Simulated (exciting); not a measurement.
Consider CdCl2, space group R-3m.

```
Cd Cl
1.0
     1.92500    1.11140    5.82000
    -1.92500    1.11140    5.82000
     0.00000   -2.22280    5.82000
Cd Cl
1 2
Cartesian
  0.0000 0.0000 0.0000
  0.0000 0.0000 13.0950
  0.0000 0.0000 4.3650
```

Absorber: atom 1, with 6 Cl at 2.66 Å (octahedral, site symmetry -3m). Method: exciting, all-electron LAPW+lo, LDA, exchange and screened direct term (singlet BSE), 3×3×3 shifted k points, 27 conduction bands, |G+q| up to 3 bohr⁻¹ (2 in the exchange term), full RPA screening with nempty = 53, Lorentzian half width 1.25 eV.

The database entry behind the starting cell has ideal inner coordinates that were not refined, so it need not match the best structure at ambient conditions.

Q: What does the Cd L₃ spectrum look like, and is there a bound core exciton?

Bound core exciton? Yes on this mesh: the first bright state (over 5 % of the brightest) lies at -1.54 eV from the Kohn–Sham onset and at -2.08 eV from the lowest bare transition of its own mesh. Maxima (height): -1.4 eV (0.26), 4.8 eV (1.00) and 14.1 eV (0.99).

Energy from the Kohn–Sham onset, core level to the lowest empty state found on the meshes used; Im ε in relative units:

```csv
E (eV),Im ε
-9.0,0.03
-8.5,0.03
-8.0,0.03
-7.5,0.03
-7.0,0.04
-6.5,0.04
-6.0,0.05
-5.5,0.05
-5.0,0.06
-4.5,0.07
-4.0,0.08
-3.5,0.10
-3.0,0.13
-2.5,0.17
-2.0,0.22
-1.5,0.26
-1.0,0.25
-0.5,0.23
0.0,0.22
0.5,0.22
1.0,0.23
1.5,0.26
2.0,0.31
2.5,0.40
3.0,0.52
3.5,0.69
4.0,0.86
4.5,0.98
5.0,1.00
5.5,0.96
6.0,0.91
6.5,0.85
7.0,0.80
7.5,0.78
8.0,0.78
8.5,0.79
9.0,0.81
9.5,0.83
10.0,0.85
10.5,0.89
11.0,0.90
11.5,0.91
12.0,0.93
12.5,0.94
13.0,0.96
13.5,0.98
14.0,0.99
14.5,0.99
15.0,0.98
15.5,0.96
16.0,0.94
16.5,0.92
17.0,0.89
17.5,0.88
18.0,0.87
18.5,0.86
19.0,0.85
19.5,0.82
```

With 27 k points the binding energies are rough, and fine structure above the first lines is partly noise of the mesh. Exchange and the short-range direct term aren't converged in the kernel cutoff. The zero comes from the unshifted 4×4×4 ground-state mesh; it is exact only where the band minimum lies on that mesh. The conduction states carry no spin here, so the exchange coupling to the spinor core hole is only partly held. This core level is treated alone, with no coupling to its spin–orbit partner. The Kohn–Sham onset, 3467 eV, is no photon energy (tabulated edge of the element: 3538 eV): the scale needs a rigid shift. Bands and screening come from semilocal DFT, whose small gap overscreens. Vibrations and energy-dependent lifetimes are left out. The structure is a published determination, not relaxed.

Wall times in the study that this comes from, which may hold more runs than are used here (exciting, LDA, LAPW, CdCl2, 3 atoms), all on 2 MPI ranks of Intel Xeon at 2.50GHz (Skylake/Cascade Lake), shared host:

| run | k-mesh | empty bands | runs | wall time |
| --- | --- | --- | --- | --- |
| SCF | 4×4×4 | – | 2 | 87 to 99 s each |
| core-level BSE | 3×3×3 | 27 | 1 | 28 min |

Each time is that of one step. Some steps read the files of earlier runs, which need not all be listed here.

[Banner, clock and machine lines of the logs are left out without a mark of their own.]

[Logs are printed without paths, hosts, clocks, repeated set-up lines and the standing remarks that a program may print on its own settings, such as how far it seeks lower states.]

[Hosts, paths, dates, database ids (printed as entryN), source tags and the programs' standing remarks are cut or masked in the printed files.]
